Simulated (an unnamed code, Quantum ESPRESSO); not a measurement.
# BP (P6_3mc): third-order response, part 2 of 4

Aim: Raman and infrared lines of BP (P6_3mc).

Quantum ESPRESSO 8.0 development, patched; DFT LDA, scalar-relativistic, plane waves, PseudoDojo norm-conserving pseudopotentials.

So far. Step 2 (A probe with smearing): A gap of 0.93 eV opens on this mesh, so the crystal is taken as an insulator; the start stands at -5.1 GPa. Step 4 (Ground state): The cell stands at -0.031 GPa, close enough for phonons. The relaxed cell has a = 3.155, c = 5.236 Å (conventional setting).

### 5. Linear response at Γ

At q = 0 one unit cell holds all displacements; symmetry groups them into irreducible representations that are solved one by one. The response to a field gives ε∞ and the Born charges, which polar modes need. Third-order response adds the Raman tensors.

ph.in

```
phonons
&INPUTPH
  prefix = 'x'
  outdir = './tmp'
  fildyn = 'g.dyn'
  tr2_ph = 1.0d-18
  epsil  = .true.
  lraman = .true.
  elop   = .true.
/
0.000000000 0.000000000 0.000000000
```

Command:

```sh
$ OMP_NUM_THREADS=1 mpirun -n 8 ph.x -nk 8 -in ph.in > ph.out
```

Log:

```text
[banners, grids, parts of the stress and lines that vanish by symmetry left out]
[banner, memory and clock lines left out]
Program PHONON v.8.0dev

[...]
(   1q-points):
[...]
Exchange-correlation= PW
                           (   1   4   0   0   0   0   0)
[...]
kinetic-energy cut-off    =      68.0000  Ry
     charge density cut-off    =     272.0000  Ry
     convergence threshold     =      1.0E-18
[...]
Exchange-correlation= PW
                           (   1   4   0   0   0   0   0)
[...]
q = (   0.0000000   0.0000000   0.0000000 )
     13 Sym.Ops. (with q -> -q+G )
     G cutoff =  244.9616  (  23103 G-vectors)     FFT grid: ( 32, 32, 54)
     number of k points=    36
[...]
Mode symmetry, C_6v (6mm)  point group:
[...]
Dielectric constant
[...]
End of electric fields calculation
          Dielectric constant in cartesian axis
          (       9.106605337       0.000000000       0.000000000 )
          (       0.000000000       9.106605337      -0.000000000 )
          (       0.000000000      -0.000000000       9.346649483 )
          Effective charges (d Force / dE) in cartesian axis without acoustic sum rule applied (asr)
           atom    1  B     Mean Z*:       -0.67672
      Ex  (       -0.68285        0.00000       -0.00000 )
      Ey  (        0.00000       -0.68285       -0.00000 )
      Ez  (        0.00000       -0.00000       -0.66446 )
           atom    2  B     Mean Z*:       -0.67672
      Ex  (       -0.68285        0.00000        0.00000 )
      Ey  (        0.00000       -0.68285       -0.00000 )
      Ez  (        0.00000       -0.00000       -0.66446 )
           atom    3  P     Mean Z*:        0.65993
      Ex  (        0.64834        0.00000        0.00000 )
      Ey  (        0.00000        0.64834       -0.00000 )
      Ez  (       -0.00000       -0.00000        0.68312 )
           atom    4  P     Mean Z*:        0.65993
      Ex  (        0.64834       -0.00000       -0.00000 )
      Ey  (       -0.00000        0.64834        0.00000 )
      Ez  (        0.00000        0.00000        0.68312 )
          Effective charges Sum: Mean:       -0.03358
[...]
Effective charges (d Force / dE) in cartesian axis with asr applied:
           atom    1  B     Mean Z*:       -0.66832
[...]
atom    2  B     Mean Z*:       -0.66832
[...]
atom    3  P     Mean Z*:        0.66832
[...]
atom    4  P     Mean Z*:        0.66832
[...]
Dielectric constant from finite-differences
          (       9.106273806       0.000000000      -0.000000000 )
          (       0.000000000       9.106273806       0.000000000 )
          (      -0.000000000       0.000000000       9.346478131 )
[...]
(      -0.000000000       0.000000000       7.235175461 )
          (       0.000000000       0.000000000       0.000000000 )
          (       7.235175461       0.000000000      -0.000000000 )
          (       0.000000000       0.000000000       0.000000000 )
          (       0.000000000       0.000000000       7.235175461 )
          (       0.000000000       7.235175461       0.000000000 )
          (       7.235175461      -0.000000000      -0.000000000 )
          (      -0.000000000       7.235175461       0.000000000 )
[...]
(       0.000000000      -0.484770890      -0.548112029 )
          (      -0.000000000      -0.548112029       0.000000000 )
          (      -0.327335921      -0.000000000       0.000000000 )
          (      -0.000000000      -0.327335921       0.000000000 )
          (       0.000000000       0.000000000       2.036069189 )
[...]
Representation #   1 mode #   1
[...]
End of self-consistent calculation
     Convergence has been achieved
     Representation #   2 mode #   2
[...]
End of self-consistent calculation
     Convergence has been achieved
     Representation #   3 mode #   3
[...]
End of self-consistent calculation
     Convergence has been achieved
     Representation #   4 mode #   4
[...]
End of self-consistent calculation
     Convergence has been achieved
     Representation #   5 modes #   5   6
[...]
End of self-consistent calculation
     Convergence has been achieved
     Representation #   6 modes #   7   8
[...]
End of self-consistent calculation
     Convergence has been achieved
     Representation #   7 modes #   9  10
[...]
End of self-consistent calculation
     Convergence has been achieved
     Representation #   8 modes #  11  12
[...]
End of self-consistent calculation
     Convergence has been achieved
[...]
Dielectric constant in cartesian axis
          (       9.106605337       0.000000000       0.000000000 )
          (       0.000000000       9.106605337      -0.000000000 )
          (       0.000000000      -0.000000000       9.346649483 )
          Effective charges (d Force / dE) in cartesian axis without acoustic sum rule applied (asr)
           atom    1  B     Mean Z*:       -0.67672
      Ex  (       -0.68285        0.00000       -0.00000 )
      Ey  (        0.00000       -0.68285       -0.00000 )
      Ez  (        0.00000       -0.00000       -0.66446 )
           atom    2  B     Mean Z*:       -0.67672
      Ex  (       -0.68285        0.00000        0.00000 )
      Ey  (        0.00000       -0.68285       -0.00000 )
      Ez  (        0.00000       -0.00000       -0.66446 )
           atom    3  P     Mean Z*:        0.65993
      Ex  (        0.64834        0.00000        0.00000 )
      Ey  (        0.00000        0.64834       -0.00000 )
      Ez  (       -0.00000       -0.00000        0.68312 )
           atom    4  P     Mean Z*:        0.65993
      Ex  (        0.64834       -0.00000       -0.00000 )
      Ey  (       -0.00000        0.64834        0.00000 )
      Ez  (        0.00000        0.00000        0.68312 )
          Effective charges Sum: Mean:       -0.03358
[...]
Effective charges (d Force / dE) in cartesian axis with asr applied:
           atom    1  B     Mean Z*:       -0.66832
[...]
atom    2  B     Mean Z*:       -0.66832
[...]
atom    3  P     Mean Z*:        0.66832
[...]
atom    4  P     Mean Z*:        0.66832
[...]
q = (    0.000000000   0.000000000   0.000000000 )
[...]
freq (    1) =      -0.012686 [THz] =      -0.423167 [cm-1]
     freq (    2) =       0.009950 [THz] =       0.331909 [cm-1]
     freq (    3) =       0.009950 [THz] =       0.331909 [cm-1]
     freq (    4) =       6.409045 [THz] =     213.782726 [cm-1]
     freq (    5) =       6.409045 [THz] =     213.782726 [cm-1]
     freq (    6) =      15.593656 [THz] =     520.148374 [cm-1]
     freq (    7) =      23.262498 [THz] =     775.953415 [cm-1]
     freq (    8) =      23.415345 [THz] =     781.051829 [cm-1]
     freq (    9) =      23.415345 [THz] =     781.051829 [cm-1]
     freq (   10) =      24.236649 [THz] =     808.447593 [cm-1]
     freq (   11) =      24.546594 [THz] =     818.786242 [cm-1]
     freq (   12) =      24.546594 [THz] =     818.786242 [cm-1]
[...]
Mode symmetry, C_6v (6mm)  point group:
     freq (   1-   1) =         -0.4  [cm-1]   --> A_1             I+R
     freq (   2-   3) =          0.3  [cm-1]   --> E_1             I+R
     freq (   4-   5) =        213.8  [cm-1]   --> E_2             R
     freq (   6-   6) =        520.1  [cm-1]   --> B_1
     freq (   7-   7) =        776.0  [cm-1]   --> B_1
     freq (   8-   9) =        781.1  [cm-1]   --> E_2             R
     freq (  10-  10) =        808.4  [cm-1]   --> A_1             I+R
     freq (  11-  12) =        818.8  [cm-1]   --> E_1             I+R
```

This step gave:

- miss of the charge sum rule: 0.06902 e
- largest acoustic frequency at the zone centre before the sum rule: -0.42 cm⁻¹
- highest optical zone-centre mode (no LO-TO term): 818.8 cm⁻¹
- lowest optical zone-centre mode: 213.8 cm⁻¹
- mean high-frequency dielectric constant: 9.187
- largest Born charge in size (third of the trace): 0.6767 e

Born charge (rows field, columns displacement), before the sum rule (e), principal values of the symmetric part by kind of site:

```
atom  atoms with these values      low   middle     high     mean
  B1                        2  -0.6828  -0.6828  -0.6645  -0.6767
  P3                        2   0.6483   0.6483   0.6831   0.6599
```

In full for P3:

```
0.6483 0.0000 0.0000
0.0000 0.6483 0.0000
0.0000 0.0000 0.6831
```

High-frequency dielectric tensor:

```
9.11 0.00 0.00
0.00 9.11 0.00
0.00 0.00 9.35
```

The acoustic modes at Γ come out as far as 0.4 cm⁻¹ from zero, where they should vanish, a small numerical error; the Born charges miss their sum rule by 0.069 e, too much: mesh or cutoff is short for the field response.

### 6. Modes with the sum rule

A rigid shift of the crystal must cost nothing, but grids and finite bases break this; the acoustic sum rule is imposed before the matrix is diagonalised again. With Born charges the intensities follow, and the static dielectric tensor.

dynmat.in

```
&INPUT
  fildyn = 'g.dyn'
  asr    = 'crystal'
  fileig = 'dynmat.eig'
  lperm  = .true.
/
```

Command:

```sh
$ dynmat.x -in dynmat.in > dynmat.out
```

Log:

```text
[banner, memory and clock lines left out]
Program DYNMAT v.8.0dev

     Reading Dynamical Matrix from file g.dyn
     ...Force constants read
     ...epsilon and Z* read
     ...Raman cross sections read
     Acoustic Sum Rule: || Z*(ASR) - Z*(orig)|| =    5.224849E-02
     Acoustic Sum Rule: ||dyn(ASR) - dyn(orig)||=    2.657405E-06
     A direction for q was not specified:TO-LO splitting will be absent

     Polarizability (A^3 units)
     multiply by 0.268178 for Clausius-Mossotti correction (not under assume_isolated = 'mt')
        29.121384    0.000000    0.000000
         0.000000   29.121384   -0.000000
         0.000000   -0.000000   29.983695

     IR activities are in (D/A)^2/amu units
     Raman activities are in A^4/amu units
     multiply Raman by 0.005172 for Clausius-Mossotti correction (not under assume_isolated = 'mt')

# mode   [cm-1]    [THz]      IR          Raman   depol.fact
    1     -0.00   -0.0000    0.0000         0.0064    0.5660
    2      0.00    0.0000    0.0000         0.0060    0.6145
    3      0.00    0.0000    0.0000         0.0238    0.1559
    4    213.78    6.4090    0.0000         1.5395    0.7500
    5    213.78    6.4090    0.0000         1.5395    0.7500
    6    520.15   15.5937    0.0000         0.0000    0.5455
    7    775.95   23.2625    0.0000         0.0000    0.7427
    8    781.05   23.4153    0.0000       101.7492    0.7500
    9    781.05   23.4153    0.0000       101.7492    0.7500
   10    808.45   24.2366    2.6142       561.0809    0.5346
   11    818.79   24.5466    2.5509        70.4850    0.7500
   12    818.79   24.5466    2.5509        70.4850    0.7500

Electronic dielectric permittivity tensor (relative, adimensional)
         9.106605    0.000000    0.000000
         0.000000    9.106605   -0.000000
         0.000000   -0.000000    9.346649

 ... with zone-center polar mode contributions
         9.286381   -0.000000    0.000000
        -0.000000    9.286381    0.000000
         0.000000    0.000000    9.535622

)
[end of the log left out, with the tail of the file of modes that dynmat.x writes under the same name]
```

Numbers from this step:

| Quantity | Value |
| --- | --- |
| mean static dielectric constant | 9.369 |

Unit eigenvectors of the mass-weighted matrix after the sum rule; no LO-TO term. Modes at Γ, with each element's share of the kinetic energy:

```
mode  frequency (cm⁻¹)  symmetry  B %  P %
   1               0.0  acoustic   26   74
   2               0.0  acoustic   26   74
   3               0.0  acoustic   26   74
   4             213.8        E2   24   76
   5             213.8        E2   24   76
   6             520.2        B1    0  100
   7             776.0        B1  100    0
   8             781.0        E2   76   24
   9             781.0        E2   76   24
  10             808.4        A1   74   26
  11             818.8        E1   74   26
  12             818.8        E1   74   26
```

Displacements in mode 5 (213.8 cm⁻¹), the largest set to 1:
```
B1   0.04 -0.94  0.00
B2  -0.04  0.94  0.00
P3  -0.05  1.00  0.00
P4   0.05 -1.00  0.00
```

Displacements in mode 12 (818.8 cm⁻¹), the largest set to 1:
```
B1   1.00 -0.68  0.00
B2   1.00 -0.68  0.00
P3  -0.35  0.24  0.00
P4  -0.35  0.24  0.00
```

Degenerate modes summed, no LO-TO term. Lines of the infrared spectrum (strongest = 100):

```
position (cm⁻¹)  lines merged  label  IR intensity, relative
            214             2     E2                     0.0
            520             1     B1                     0.0
            776             1     B1                     0.0
            781             2     E2                     0.0
            808             1     A1                      51
            819             2     E1                     100
```

Degenerate modes summed. Lines of the Raman spectrum (strongest = 100):

```
position (cm⁻¹)  lines merged  label  Raman activity, relative
            214             2     E2                       0.5
            520             1     B1                       0.0
            776             1     B1                       0.0
            781             2     E2                        36
            808             1     A1                       100
            819             2     E1                        25
```

Static dielectric tensor (ions relaxed, fixed cell):

```
9.29 0.00 0.00
0.00 9.29 0.00
0.00 0.00 9.54
```

The rule moves no optical mode by more than 0.1 cm⁻¹.

### 7. Sum rules set otherwise (asr simple)

The rule can be imposed in more than one way; the choices should agree where the raw error is small.

dynmat.in

```
&INPUT
  fildyn = 'g.dyn'
  asr    = 'simple'
  fileig = 'dynmat.eig'
  lperm  = .true.
/
```

Command:

```sh
$ dynmat.x -in dynmat.in > dynmat.out
```

Log:

```text
[banner, memory and clock lines left out]
Program DYNMAT v.8.0dev

     Reading Dynamical Matrix from file g.dyn
     ...Force constants read
     ...epsilon and Z* read
     ...Raman cross sections read
     A direction for q was not specified:TO-LO splitting will be absent

     Polarizability (A^3 units)
     multiply by 0.268178 for Clausius-Mossotti correction (not under assume_isolated = 'mt')
        29.121384    0.000000    0.000000
         0.000000   29.121384   -0.000000
         0.000000   -0.000000   29.983695

     IR activities are in (D/A)^2/amu units
     Raman activities are in A^4/amu units
     multiply Raman by 0.005172 for Clausius-Mossotti correction (not under assume_isolated = 'mt')

# mode   [cm-1]    [THz]      IR          Raman   depol.fact
    1     -0.00   -0.0000    0.0000         0.0055    0.6971
    2     -0.00   -0.0000    0.0000         0.0053    0.7489
    3      0.00    0.0000    0.0000         0.0255    0.1488
    4    213.78    6.4090    0.0000         1.5395    0.7500
    5    213.78    6.4090    0.0000         1.5395    0.7500
    6    520.15   15.5937    0.0000         0.0000    0.5359
    7    775.95   23.2625    0.0000         0.0000    0.7346
    8    781.05   23.4153    0.0000       101.7491    0.7500
    9    781.05   23.4153    0.0000       101.7491    0.7500
   10    808.45   24.2366    2.6142       561.0809    0.5346
   11    818.79   24.5466    2.5509        70.4850    0.7500
   12    818.79   24.5466    2.5509        70.4850    0.7500

Electronic dielectric permittivity tensor (relative, adimensional)
         9.106605    0.000000    0.000000
         0.000000    9.106605   -0.000000
         0.000000   -0.000000    9.346649

 ... with zone-center polar mode contributions
         9.286381    0.000000    0.000000
         0.000000    9.286381   -0.000000
         0.000000   -0.000000    9.535622

[end of the log left out, with the tail of the file of modes that dynmat.x writes under the same name]
```

Zone-centre frequencies as printed; negative means imaginary. Modes:

```
mode  frequency (cm⁻¹)
   1                 0
   2                 0
   3                 0
   4             213.8
   5             213.8
   6             520.1
   7               776
   8               781
   9               781
  10             808.5
  11             818.8
  12             818.8
```

Against the first rule no mode moves by more than 0.1 cm⁻¹.

### 8. Sum rules set otherwise: a sum rule for molecules or wires on a crystal

This rule also removes rotations, which suits wires and not a crystal; it is tried to see the harm.

dynmat.in

```
&INPUT
  fildyn = 'g.dyn'
  asr    = 'one-dim'
  fileig = 'dynmat.eig'
  lperm  = .true.
/
```

Command:

```sh
$ dynmat.x -in dynmat.in > dynmat.out
```

Log:

```text
[banner, memory and clock lines left out]
Program DYNMAT v.8.0dev

     Reading Dynamical Matrix from file g.dyn
     ...Force constants read
     ...epsilon and Z* read
     ...Raman cross sections read
asr rotation axis in 1D system=    3
     For the rotational sum rules    1 atoms are taken in another cell, next to their neighbours
     Acoustic Sum Rule: || Z*(ASR) - Z*(orig)|| =    5.224849E-02
     Acoustic Sum Rule: ||dyn(ASR) - dyn(orig)||=    7.013632E-01
     Message from routine dynmat:
     WARNING: the charges keep any dipole. Ignore the strengths of the modes set to zero; with q typed a rigid rotation may get a frequency
     A direction for q was not specified:TO-LO splitting will be absent

     Polarizability (A^3 units)
     multiply by 0.268178 for Clausius-Mossotti correction (not under assume_isolated = 'mt')
        29.121384    0.000000    0.000000
         0.000000   29.121384   -0.000000
         0.000000   -0.000000   29.983695

     IR activities are in (D/A)^2/amu units
     Raman activities are in A^4/amu units
     multiply Raman by 0.005172 for Clausius-Mossotti correction (not under assume_isolated = 'mt')

# mode   [cm-1]    [THz]      IR          Raman   depol.fact
    1     -0.00   -0.0000    0.0000         0.0258    0.1480
    2     -0.00   -0.0000    0.4542        17.7657    0.7500
    3      0.00    0.0000    0.1218         4.9180    0.7500
    4      0.00    0.0000    0.3556        14.5028    0.7500
    5    217.66    6.5252    0.0318         4.3425    0.7500
    6    498.99   14.9595    0.8482        39.7797    0.7500
    7    520.15   15.5937    0.0000         0.0000    0.7500
    8    775.95   23.2625    0.0000         0.0000    0.5493
    9    789.34   23.6638    0.5627        94.8697    0.7500
   10    808.45   24.2366    2.6142       561.0809    0.5346
   11    818.39   24.5346    0.1766       100.8943    0.7500
   12    818.79   24.5466    2.5509        70.4850    0.7500

Electronic dielectric permittivity tensor (relative, adimensional)
         9.106605    0.000000    0.000000
         0.000000    9.106605   -0.000000
         0.000000   -0.000000    9.346649

 ... with zone-center polar mode contributions
         9.337401    0.029456   -0.000000
         0.029456    9.303388    0.000000
        -0.000000    0.000000    9.535622

[end of the log left out, with the tail of the file of modes that dynmat.x writes under the same name]
```

The program raised no error, yet the settings are not those of a careful run.

The fault: a sum rule for molecules or wires on a crystal; 1 optical mode is projected out to zero frequency, as if it were a rotation.

For a crystal the rule has to be 'simple' or 'crystal'.

Zone-centre frequencies as printed; negative means imaginary. Modes:

```
mode  frequency (cm⁻¹)
   1                 0
   2                 0
   3                 0
   4                 0
   5             217.7
   6               499
   7             520.1
   8               776
   9             789.3
  10             808.5
  11             818.4
  12             818.8
```

[end of part 2 of 4]

[Host names and launcher messages were left out of these logs when they were recorded.]

[Logs are printed without paths, hosts, clocks, repeated set-up lines and the standing remarks that a program may print on its own settings, such as how far it seeks lower states.]

[Hosts, paths, dates, database ids (printed as entryN), source tags and the programs' standing remarks are cut or masked in the printed files.]
